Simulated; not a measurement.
# Bands by layer and vacuum level of bilayer HfNCl, part 2 of 4

Wanted: the bands by layer, the work function or ionisation potential, and valence spectra of bilayer HfNCl.

DFT, PBEsol, plane-wave PAW, default files, scalar-relativistic (the session's first sound run).

So far, gap on the k-mesh (eV): step 3 (relaxing the atoms) 2.20.

### 4. Bands by layer

This is the main run. States are solved along the surface zone's path and weighed by where they lie along the normal, since photoemission sees the top layers.

input.yaml reads:

```yaml
crystal:
  lattice:
    - [3.5645868965, -3.0e-10, 0.0]
    - [-1.782293448, 3.0870228065, 0.0]
    - [0.0, 0.0, 30.7283645814]
  atoms:
    - { symbol: Cl, position: [0.0, 0.0, 0.7447945795] }
    - { symbol: Hf, position: [0.3333333333, 0.6666666667, 0.6868394016] }
    - { symbol: "N", position: [0.6666666667, 0.3333333333, 0.6726548718] }
    - { symbol: "N", position: [0.3333333333, 0.6666666667, 0.617208587] }
    - { symbol: Hf, position: [0.6666666667, 0.3333333333, 0.6030409667] }
    - { symbol: Cl, position: [0.0, 0.0, 0.5454709503] }
    - { symbol: Cl, position: [0.3333333333, 0.6666666667, 0.4545290497] }
    - { symbol: Hf, position: [0.6666666667, 0.3333333333, 0.3969590333] }
    - { symbol: "N", position: [0.0, 0.0, 0.382791413] }
    - { symbol: "N", position: [0.6666666667, 0.3333333333, 0.3273451282] }
    - { symbol: Hf, position: [0.0, 0.0, 0.3131605984] }
    - { symbol: Cl, position: [0.3333333333, 0.6666666667, 0.2552054205] }
kpoints:
  mp_grid: { grid: [12, 12, 1] }
scf:
  occupations: { method: fermi_dirac, width: 0.02 }
  n_extra_bands: 12
hamiltonian:
  xc: pbesol
  pseudopotentials: { kind: paw }
output:
  forces: true
  write_potential: true
  volumetric_format: []
  dos:
    projected: true
    de: 0.05
    e_range: [-30, 12]
    method: { smearing: { sigma: 0.12, scheme: gaussian } }
  eigenstates:
    kpoints:
      - [0.33333333, 0.33333333, 0.0]
      - [0.3125, 0.3125, 0.0]
      - [0.29166667, 0.29166667, 0.0]
      - [0.27083333, 0.27083333, 0.0]
      - [0.25, 0.25, 0.0]
      - [0.22916667, 0.22916667, 0.0]
      # [... 30 more points ...]
      - [0.375, 0.25, 0.0]
      - [0.35416667, 0.29166667, 0.0]
    e_range: [-8.0, 6.0]
    unfold:
      supercell_matrix: [[1, 0, 0], [0, 1, 0], [0, 0, 1]]
      layers:
        axis: 3
        edges: [0.125032, 0.355068, 0.400136, 0.599864, 0.644931, 0.874967]
```

Launch:

```bash
$ dft run input.yaml --threads 4 --pin off --max-ram 14336MiB --backend cpu --events-out ev --progress --plain --runs-dir out
```

Numbers of over 12 decimals in the logs are rounded to 6 here.

Log:

```text
[...]
Crystal: 12 atoms, lattice volume = 338.134 Å³
Basis set: ecut = 420 eV, 6529 PW (Γ), exchange–correlation on 48×48×432 points (8 copies of the dense FFT grid, shifted against one another)
Bands: 88, of which v1, the nominal top of the filled ones, is band 76 counted from 1 (75 counted from 0)
Symmetry: 12 space group operations
[...]
k-points: 19 of 144
[...]
SCF iter   1: F=—  HF=-68172.261986 eV  |F-HF|=—  |Δ(HF+E_count)|=         —  Δρ=7.42e-3  dr2=4.10e-1  ethr=1.77e-3  ⟨swp⟩=7.6  Hψ=6659  notcnv=0  defer=6
[...]
SCF iter   9: F=-68172.184298 eV  HF=-68172.184298 eV  |F-HF|=1.94e-9  |Δ(HF+E_count)|=   5.56e-8  Δρ=1.77e-6  dr2=1.20e-8  ethr=6.58e-11  ⟨swp⟩=18.6  Hψ=16543  notcnv=0
SCF 1 converged in 9 iterations: F = -68172.184298 eV  dr2 = 1.20e-8
[...]
SCF converged after 9 iterations
Free energy (F): -68172.184298 eV
[...]
Internal energy: -68172.184298 eV  (E = F + TS)
E sigma→0 (E₀):  -68172.184298 eV
Fermi energy:    4.911234 eV
[...]
--- Forces (eV/Å), atoms counted from 1 ---
  atom   1  Cl     0.00000000     0.00000000     0.05374708
  atom   2  Hf     0.00000000     0.00000000     0.06573523
  atom   3  N     -0.00000000    -0.00000000     0.00422936
  atom   4  N      0.00000000     0.00000000     0.01770049
  atom   5  Hf    -0.00000000    -0.00000000     0.01848119
  atom   6  Cl    -0.00000000    -0.00000000     0.00479186
  atom   7  Cl     0.00000000     0.00000000    -0.00479186
  atom   8  Hf     0.00000000     0.00000000    -0.01848119
  atom   9  N     -0.00000000     0.00000000    -0.01770049
  atom  10  N      0.00000000     0.00000000    -0.00422936
  atom  11  Hf    -0.00000000    -0.00000000    -0.06573523
  atom  12  Cl    -0.00000000    -0.00000000    -0.05374708
  max |Σ_I F_I| component: 6.48e-17 eV/Å
--- Band table (eV; the first three rows and the last of 19) ---
  k-point 0: bands = [... 72 lower, 2.4623, 2.4623, 3.6117, 3.8187, 7.1460, 7.1460, 7.1463, 7.1463, ... 8 higher]
  k-point 1: bands = [... 72 lower, 2.4224, 2.4759, 3.6423, 3.7693, 7.2018, 7.2079, 7.2130, 7.2360, ... 8 higher]
  k-point 2: bands = [... 72 lower, 2.3692, 2.4392, 3.5579, 3.5807, 7.3136, 7.3523, 7.3649, 7.3862, ... 8 higher]
  k-point 18: bands = [... 72 lower, 2.4155, 2.4155, 3.5998, 3.5998, 6.0233, 6.0233, 7.2917, 7.2917, ... 8 higher]
```

Elapsed: 24 s, on 4 threads of Arm Neoverse V2, shared host; peak memory 1.4 GiB.

This step gave:

- free energy: -68172.1843 eV
- Fermi energy: 4.911 eV
- zero of energy: valence-band maximum
- share of occupied states in no projected shell: 0.0029 of the occupied states in the window
- ionisation potential, upper face: 6.560 eV
- upper vacuum level less the lowest empty level (Kohn–Sham affinity): 4.355 eV
- ionisation potential, lower face: 6.560 eV

A(k,E), total over k along the path and E. Zero: valence-band maximum.

Ten even steps from '0' (0.0 eV⁻¹) to '9' (10.5 eV⁻¹), each cell a mean:
```
000023354346775312333434630000
001322334332222332466422122100
332013334678887664200233100233
000210000000000000000000131000
233000000000000000000000002332
000000000000000000000000000000
000000000000000000000000000000
000000000000000000000000000000
000000000000000000000000000000
332100012332333322000000001333
000233310000000001234566654100
433333221246874333444332211234
235666888797569976442111134642
654343335643223444568755664356
110123464100110137532467754211
778765445666666553565554468987
986668986666666766766556666689
235654434457776443343434334432
543333333210001233210000000135
000000000000000000013221223100
000000000000000000000011100000
000000000000000000000000000000
```
Columns: k along the path (Å⁻¹) from 0 to 2.78; rows upwards: E (eV) from -6.61 to 4.70.

A(k,E), top over k along the path and E. Zero: valence-band maximum.

Ten even steps from '0' (0.01 eV⁻¹) to '9' (2.76 eV⁻¹), each cell a mean:
```
000023354346665312333334530000
001322334332222332455422012100
331013234567786664200232100233
000210000000000000000000131000
233000000000000000000000002222
000000000000000000000000000000
000000000000000000000000000000
000000000000000000000000000000
000000000000000000000000000000
322100012332322321000000001323
000233210000000001223566654100
433333211246884333333322211234
235666898796358987552211124542
654333235632223443469865664356
100023464100110136422357644111
778754434566566543465544468987
975678876666666656667666666679
135544434566666543343333333432
433333222100000122210000000134
000000000000000000012221122100
000000000000000000000011100000
000000000000000000000000000000
```
Columns: k along the path (Å⁻¹) from 0 to 2.78; rows upwards: E (eV) from -6.61 to 4.70.

A(k,E), middle over k along the path and E. Zero: valence-band maximum.

Ten even steps from '0' (0.01 eV⁻¹) to '9' (4.00 eV⁻¹), each cell a mean:
```
000012233234553211212222320000
000111222221111221233211011000
211001122445554443100111000112
000100000000000000000000010000
111000000000000000000000000111
000000000000000000000000000000
000000000000000000000000000000
000000000000000000000000000000
000000000000000000000000000000
000000011221111211000000000000
000011110000000000112222221000
221112222245764333322111100112
123444566698689864221100012321
332232234743223443457654543233
000123454100000036533467643100
787765444444334443433322357987
875546753333333334555445555568
134543212224543222234544445431
543333232210001222210000000135
000000000000000000011111122100
000000000000000000000011100000
000000000000000000000000000000
```
Columns: k along the path (Å⁻¹) from 0 to 2.78; rows upwards: E (eV) from -6.61 to 4.70.

Peaks of A(k,E) at the labelled points: for each region the eleven nearest the zero at most, each over 6 % of that point's highest, and the highest may be left out; weight and spread sum the levels within three half widths or 0.3 eV, so near peaks share levels. Peaks of the spectral function, the first 40 of 97 rows:

```csv
point,weight on,E (eV),A (1/eV),weight near the peak,rms spread of levels (eV)
K,total,-4.71,21.11,4,0.032
K,total,-3.91,21.53,6,0.086
K,total,-3.83,18.06,6,0.086
K,total,-3.69,9.005,6,0.086
K,total,-3.19,20.87,4,0.024
K,total,-2.31,16.66,4,0.059
K,total,-1.41,24.86,4,0.008
K,total,-0.23,12.46,2,0
K,total,2.21,12.47,2,0
K,total,3.47,12.79,2,0
K,top,-4.71,4.38,0.904,0.035
K,top,-3.91,5.368,1.531,0.077
K,top,-3.83,5.285,1.531,0.077
K,top,-3.69,1.892,1.531,0.077
K,top,-3.17,6.006,1.076,0.022
K,top,-2.31,5.663,0.998,0.034
K,top,-1.41,6.114,0.993,0.007
K,top,-0.23,3.108,0.499,0
K,top,2.21,3.114,0.5,0
K,top,3.47,3.2,0.5,0
K,middle,-4.71,8.87,1.536,0.024
K,middle,-3.91,6.233,1.953,0.095
K,middle,-3.83,5.528,1.953,0.095
K,middle,-3.69,4.325,1.953,0.095
K,middle,-3.21,9.287,1.614,0.02
K,middle,-2.41,2.227,0.854,0.069
K,middle,-2.25,3.047,0.854,0.069
K,middle,-1.41,5.389,0.855,0.006
K,middle,-0.23,0.871,0.137,0
K,middle,2.21,1.935,0.31,0
K,middle,3.47,2.697,0.421,0
Γ,total,-3.85,8.005,6,0.102
Γ,total,-3.51,26.29,5,0.054
Γ,total,-3.39,9.846,5,0.054
Γ,total,-2.53,6.625,1,0
Γ,total,-2.07,6.665,1,0
Γ,total,-1.51,18.72,8,0.061
Γ,total,-1.39,31.85,8,0.061
Γ,total,-0.21,6.835,2,0.104
Γ,total,-0.01,6.698,2,0.104
```

The DOS has structure finer than the step of the table below, so its rows give means over 1 eV, whole bins alone (the curve runs from -17.1 to 4.47 eV). Peaks (eV: height): total -10.8: 222; Hf 4f -10.8: 221; Cl 3p -3.9: 7.74, -3.2: 8.76, -2.3: 7.23, -0.5: 1.64; N 2p -3.9: 5.48, -3.2: 4.11, -1.5: 4.72, -0.6: 6.16; Hf 5d -3.9: 3.52, -3.2: 3.65, 3.6: 7.11, 4.1: 5.69.

* holds the states left over by the projection beside any projected weight of its own. Table of DOS by E, zero at the valence-band maximum; means over each step; 7 of 9 lines; values in states/eV/cell:

```csv
E (eV),total,Hf 4f,Cl 3p,N 2p,Hf 5d,N 2s,Hf 6s
-16,0.00501,0,1.0e-5,1.3e-5,1.3e-5,4.0e-4,0.00132
-15,4.98,0.00734,0.0251,0.0179,0.209,0.120,0.456
-14,3.26,0.0145,0.0113,0.00959,0.220,0.130,0.0884
-13,6.69,0.426,0.0127,0.0340,1.15,4.14,0.439
-12,1.07,0.0890,0.00198,0.00116,0.226,0.706,0.00553
-11,55.5,54.8,0.0196,0.120,0.130,0.283,0.0395
-10,0.545,0.494,9.8e-4,0.00150,0.0147,0.0290,0.00211
-9,0,0,0,0,0,0,0
-8,0,0,0,0,0,0,0
-7,0,0,0,0,0,0,0
-6,0.393,0.00106,0.100,0.137,0.106,3.8e-4,0.0434
-5,4.12,0.0110,1.36,1.36,0.960,0.0201,0.301
-4,12.8,0.0197,5.70,3.62,2.68,0.103,0.301
-3,10.5,0.0199,5.80,2.34,1.94,0.0748,0.165
-2,11.3,0.0390,6.08,3.57,1.28,0.0415,0.0892
-1,6.93,0.0279,1.96,3.82,0.941,0.0107,0.0469
0,2.00,0.00736,0.349,1.39,0.182,0.00287,0.0211
1,0,0,0,0,0,0,0
2,0.367,2.3e-4,0.0205,0.0453,0.291,1.7e-4,0.00356
3,2.53,0.00157,0.0504,0.279,2.04,0.0111,0.0697
```

Sums over each group's atoms; a table of it gives point samples, which can step over narrow peaks. Table of DOS of the group by E, zero at the valence-band maximum; 7 of 21 lines; values in states/eV:

| E (eV) | other layers: Hf 4f | layer 3: Hf 4f | layer 2: Hf 4f | middle: Cl 3p | other layers: N 2p | layer 1: Cl 3p | other layers: Cl 3p |
| --- | --- | --- | --- | --- | --- | --- | --- |
| -16 | 0 | 0 | 0 | 0 | 0 | 0 | 0 |
| -15 | 0.00195 | 0.00111 | 8.4e-4 | 0.0121 | 0.00765 | 0.00386 | 0.00386 |
| -14 | 0 | 0 | 0 | 1.9e-5 | 3.8e-5 | 4.1e-5 | 4.1e-5 |
| -13 | 0.174 | 0.0869 | 0.0873 | 0.00644 | 0.0211 | 0.00288 | 0.00288 |
| -12 | 0 | 0 | 0 | 0 | 0 | 0 | 0 |
| -11 | 37.3 | 18.5 | 18.8 | 0.0101 | 0.0864 | 0.00487 | 0.00487 |
| -10 | 0 | 0 | 0 | 0 | 0 | 0 | 0 |
| -9 | 0 | 0 | 0 | 0 | 0 | 0 | 0 |
| -8 | 0 | 0 | 0 | 0 | 0 | 0 | 0 |
| -7 | 0 | 0 | 0 | 0 | 0 | 0 | 0 |
| -6 | 0 | 0 | 0 | 0.00168 | 0.00203 | 6.5e-4 | 6.5e-4 |
| -5 | 0.00694 | 0.00346 | 0.00348 | 0.910 | 0.785 | 0.251 | 0.251 |
| -4 | 0.0119 | 0.00590 | 0.00597 | 3.20 | 2.29 | 2.01 | 2.01 |
| -3 | 0.00907 | 0.00466 | 0.00441 | 2.67 | 0.987 | 1.35 | 1.35 |
| -2 | 0.0180 | 0.00788 | 0.0101 | 2.61 | 1.66 | 1.65 | 1.65 |
| -1 | 0.00980 | 0.00494 | 0.00486 | 0.356 | 1.42 | 0.163 | 0.163 |
| 0 | 0.00150 | 7.6e-4 | 7.4e-4 | 0.0966 | 0.285 | 0.0425 | 0.0425 |
| 1 | 0 | 0 | 0 | 0 | 0 | 0 | 0 |
| 2 | 0 | 0 | 0 | 0.00304 | 0.00542 | 0.00154 | 0.00154 |
| 3 | 5.9e-4 | 3.0e-4 | 3.0e-4 | 0.0113 | 0.108 | 0.00576 | 0.00576 |
| 4 | 0.00153 | 7.7e-4 | 7.6e-4 | 0.162 | 0.276 | 0.0821 | 0.0821 |

This run's widths, added to any smearing of the DOS itself: Gaussian 0.45 eV, Lorentzian 0.1 eV plus 0.03 an eV of depth. The intensity by binding energy, zero at the valence-band maximum; values in % of the maximum within 13 eV:

| binding energy (eV) | 21.2 eV | 40.8 eV | 900 eV | 1486.7 eV | 8047.8 eV |
| --- | --- | --- | --- | --- | --- |
| -1 | 1.03 | 1.27 | 0.0603 | 0.0636 | 0.123 |
| 0 | 12.7 | 19.6 | 0.142 | 0.166 | 0.606 |
| 1 | 44.5 | 62.8 | 0.414 | 0.534 | 2.44 |
| 2 | 82.7 | 75.4 | 0.932 | 1.13 | 4.40 |
| 3 | 77.5 | 64.6 | 0.981 | 1.26 | 5.82 |
| 4 | 96.3 | 95.4 | 1.17 | 1.56 | 8.05 |
| 5 | 31.1 | 35.3 | 0.545 | 0.700 | 3.51 |
| 6 | 4.29 | 5.16 | 0.351 | 0.374 | 0.795 |
| 7 | 1.04 | 1.52 | 0.498 | 0.505 | 0.637 |
| 8 | 0.555 | 1.31 | 0.904 | 0.910 | 1.02 |
| 9 | 0.355 | 1.99 | 2.20 | 2.21 | 2.34 |
| 10 | - | 8.42 | 12.6 | 12.6 | 12.8 |
| 11 | - | 48.9 | 83.2 | 83.2 | 83.2 |
| 12 | - | 12.9 | 5.71 | 5.79 | 7.34 |
| 13 | - | 33.1 | 2.69 | 2.97 | 8.69 |
| 14 | - | 12.9 | 1.36 | 1.72 | 10.4 |
| 15 | - | 12.6 | 1.20 | 1.68 | 13.8 |
| 16 | - | 1.91 | 0.361 | 0.418 | 1.84 |
| 17 | - | 0.796 | 0.217 | 0.236 | 0.689 |

Maxima picked by a test of local sharpness, so broad peaks and shoulders can be missing; peaks within 0.45 eV of a curve's cut are left out. Valence peaks, by row:

```csv
photon energy (eV),binding energy (eV),height (% of the maximum within 13 eV),main shell,its share (%)
21.2,3.857,100,Cl 3p,45.5
21.2,1.758,84.5,Cl 3p,51.25
21.2,0.6075,48.1,N 2p,65.38
40.8,14.51,21.99,Cl 3s,69.55
40.8,12.71,38.98,N 2s,60.39
40.8,10.81,58.85,Hf 4f,88.67
40.8,3.857,100,N 2p,59.4
40.8,1.657,83.52,N 2p,72.86
40.8,0.6075,75.77,N 2p,85.89
900,10.81,100,Hf 4f,99.9
1487,10.81,100,Hf 4f,99.86
8048,14.56,22.78,Cl 3s,90.57
8048,12.71,9.481,N 2s,29.6
8048,10.81,100,Hf 4f,98.97
8048,3.857,8.258,Hf 5d,68.35
```

The planar mean, electrostatic potential oscillates, so the rows of the table below give means over windows of 2.28 Å about each position, cut where the curve ends. Its maxima inside the range that stand out by 2 % of the span (Å: eV): 8.7: -1.67, 11.0: 1.08, 13.2: -1.74, 15.4: 5.83, 17.5: -1.74, 19.8: 1.08, 22.1: -1.67. Its minima: 8.0: -5.26, 10.0: -14.4, 11.9: -14.4, 13.9: -5.37, 16.8: -5.37, 18.8: -14.4, 20.8: -14.4, 22.8: -5.26.

From the valence-band maximum. The planar mean, electrostatic potential by z; means over each step:

```
z (Å)  planar mean, electrostatic potential (eV)
 1.14                                       6.56
 3.42                                       6.56
 5.70                                       6.38
 7.98                                      -2.18
10.26                                      -6.96
12.54                                      -7.81
14.82                                       1.52
17.10                                      -3.38
19.38                                      -7.04
21.66                                      -7.40
23.94                                       2.95
26.22                                       6.56
28.50                                       6.56
```

The intensity has structure finer than the step of the table below, so its rows give means over 1 eV, whole bins alone (the curve runs from -17.1 to 1.47 eV). Peaks (eV: height): Cl K-beta -3.2: 99.9; Cl K-beta, E along x -2.9: 107; Cl K-beta, E along y -2.9: 107; Cl K-beta, E along z -3.8: 98.3, -1.9: 94.8; Cl L2,3 -14.5: 99.7.

Shapes are the site's partial DOS without matrix elements, which overweights lines from ligand s bands. The intensity by emission energy less the core level's binding energy, zero at the valence-band maximum; means over each step; 7 of 10 lines; values in % of the unpolarised maximum:

| emission energy less the core level's binding energy (eV) | Cl K-beta | Cl K-beta, E along x | Cl K-beta, E along y | Cl K-beta, E along z | Cl L2,3 | Hf L-beta5 | N K |
| --- | --- | --- | --- | --- | --- | --- | --- |
| -16 | 0.369 | 0.340 | 0.340 | 0.428 | 8.23 | 16.7 | 0.134 |
| -15 | 0.615 | 0.509 | 0.509 | 0.828 | 61.3 | 22.3 | 0.421 |
| -14 | 0.657 | 0.550 | 0.550 | 0.871 | 49.6 | 27.9 | 0.482 |
| -13 | 0.678 | 0.637 | 0.637 | 0.760 | 8.99 | 31.5 | 0.725 |
| -12 | 0.748 | 0.738 | 0.738 | 0.769 | 2.37 | 31.2 | 0.516 |
| -11 | 0.996 | 0.978 | 0.978 | 1.03 | 1.30 | 28.8 | 2.14 |
| -10 | 1.17 | 1.15 | 1.15 | 1.22 | 0.714 | 27.4 | 0.873 |
| -9 | 1.52 | 1.50 | 1.50 | 1.56 | 0.411 | 28.7 | 0.468 |
| -8 | 2.30 | 2.27 | 2.27 | 2.36 | 0.295 | 34.0 | 0.646 |
| -7 | 4.09 | 4.05 | 4.05 | 4.19 | 0.236 | 44.4 | 1.22 |
| -6 | 10.9 | 10.9 | 10.9 | 10.9 | 0.308 | 61.0 | 7.12 |
| -5 | 37.2 | 34.0 | 34.0 | 43.5 | 1.32 | 81.1 | 34.4 |
| -4 | 86.0 | 83.1 | 83.1 | 91.9 | 2.08 | 96.4 | 79.5 |
| -3 | 98.1 | 105 | 105 | 83.5 | 1.31 | 98.3 | 62.2 |
| -2 | 91.7 | 92.7 | 92.7 | 89.6 | 0.487 | 87.7 | 80.8 |
| -1 | 45.3 | 44.7 | 44.7 | 46.7 | 0.193 | 70.7 | 89.4 |
| 0 | 14.4 | 14.0 | 14.0 | 15.2 | 0.198 | 52.3 | 38.3 |

Sums over each group's atoms; left-over states aren't shared out by site. Site centres, by row:

| group | element | shell | occupied states | centre of occupied part (eV) | centre up to the window's top (eV) |
| --- | --- | --- | --- | --- | --- |
| layer 1 | Cl | 3s | 1.865 | -14.1 | -14 |
| layer 1 | Cl | 3p | 5.356 | -2.905 | -2.78 |
| layer 2 | Hf | 6s | 0.4995 | -8.997 | -7.391 |
| layer 2 | Hf | 5d | 2.509 | -5.066 | -1.211 |
| layer 2 | Hf | 4f | 13.99 | -10.81 | -10.81 |
| layer 2 | N | 2s | 1.415 | -12.32 | -12.08 |
| layer 2 | N | 2p | 4.107 | -2.582 | -2.238 |
| layer 3 | N | 2s | 1.415 | -12.32 | -12.07 |
| layer 3 | N | 2p | 4.108 | -2.579 | -2.236 |
| layer 3 | Hf | 6s | 0.5003 | -9.029 | -7.437 |
| layer 3 | Hf | 5d | 2.515 | -5.084 | -1.222 |
| layer 3 | Hf | 4f | 13.99 | -10.81 | -10.81 |
| middle | Cl | 3s | 3.728 | -14.15 | -14.04 |
| middle | Cl | 3p | 10.7 | -2.991 | -2.867 |
| other layers | Hf | 6s | 0.9998 | -9.013 | -7.414 |
| other layers | Hf | 5d | 5.024 | -5.075 | -1.216 |
| other layers | Hf | 4f | 27.99 | -10.81 | -10.81 |
| other layers | N | 2s | 2.83 | -12.32 | -12.08 |
| other layers | N | 2p | 8.215 | -2.581 | -2.237 |
| other layers | Cl | 3s | 1.865 | -14.1 | -14 |
| other layers | Cl | 3p | 5.356 | -2.905 | -2.78 |

The broadened DOS, unweighted empty DOS by E, zero at the valence-band maximum; read off at these points:

E (eV), broadened DOS, unweighted empty DOS (states/eV/cell) and a bar:
```
    -0.93       0.00 
    -0.83       0.00 
    -0.63       0.00 
    -0.53       0.00 
    -0.43       0.00 
    -0.33       0.00 
    -0.13       0.00 
    -0.03       0.00 
     0.07       0.00 
     0.27       0.00 
     0.37       0.00 
     0.47       0.00 
     0.67       0.00 
     0.77       0.00 
     0.87       0.00 
     0.97       0.00 
     1.17       0.00 
     1.27       0.00 
     1.37       0.00 
     1.57       0.00 
     1.67       0.01 
     1.77       0.04 
     1.97       0.19 #
     2.07       0.34 ##
     2.17       0.54 ##
     2.27       0.74 ###
     2.47       1.06 #####
     2.57       1.19 #####
     2.67       1.30 ######
     2.87       1.55 #######
     2.97       1.77 ########
     3.07       2.22 ##########
     3.27       4.00 ##################
     3.37       5.11 #######################
     3.47       6.04 ###########################
     3.57       6.58 #############################
     3.67       6.73 ##############################
     3.77       6.65 ##############################
     3.87       6.52 #############################
```

The spectra weight each projected shell by its atomic cross section (Dirac–Hartree–Slater) and angular factor, for unpolarised light with the analyser at 90° from the beam. Broadening, on top of any smearing of the DOS itself: a Gaussian of 0.45 eV and a Lorentzian of 0.1 eV plus 0.03 times the binding energy (full widths), Fermi edge at 77 K. Each atom is damped by exp[−depth/(λ cos θ)], θ = 0° from the normal, λ from the universal curve. Curves are cut 10 eV under the photon energy, above any shell that the free atom's threshold puts out of reach, or at the lower edge of the window: 9.8 eV at 21.2 eV, 17.2 eV at 40.8 eV, 17.2 eV at 900 eV, 17.2 eV at 1486.7 eV and 17.2 eV at 8047.8 eV. A star in tables and legends marks shells that hold the states left over by the projection (0.3 % of the filled ones), a stand-in for orbitals that the files don't project on. Dipole terms alone, which is rough above 3 keV; no background, satellites or final-state effects.

How the area divides among the shells (%):

```
shell  21.2 eV  40.8 eV  900 eV  1486.7 eV  8047.8 eV
Cl 3s      0.0      4.3     1.6        2.5       17.8
Cl 3p     45.5      5.0     1.9        1.9        2.6
Hf 6s      0.0      0.1     0.1        0.1        2.4
Hf 5d     21.0     23.0     1.2        2.4       12.5
Hf 4f      0.0     10.6    94.4       92.1       61.6
 N 2s      0.0      7.4     0.7        0.9        2.7
 N 2p     33.4     49.6     0.1        0.1        0.0
```

Cross sections used, in Mb an electron:

```csv
shell,21.2 eV,40.8 eV,900 eV,1486.7 eV,8047.8 eV
Cl 3s,-,0.19,0.0035,0.0012,2.0e-5
Cl 3p,2.7,0.12,0.0016,3.8e-4,1.4e-6
Hf 6s,0.019,0.013,4.5e-4,2.0e-4,1.0e-5
Hf 5d,4.4,1.1,0.0024,1.0e-3,1.2e-5
Hf 4f,-,0.078,0.034,0.0073,1.2e-5
N 2s,-,0.52,0.0022,5.8e-4,4.1e-6
N 2p,3.1,1.3,1.7e-4,2.8e-5,3.6e-8
```

(Continued in part 3 of 4.)

[Logs are printed without paths, hosts, clocks, repeated set-up lines and the standing remarks that a program may print on its own settings, such as how far it seeks lower states.]

[Hosts, paths, dates, database ids (printed as entryN), source tags and the programs' standing remarks are cut or masked in the printed files.]

[Maps of the electrostatic potential energy from the program leave out the sawtooth potential of an applied field or a dipole correction, so their vacuum need not be flat; work functions include it.]
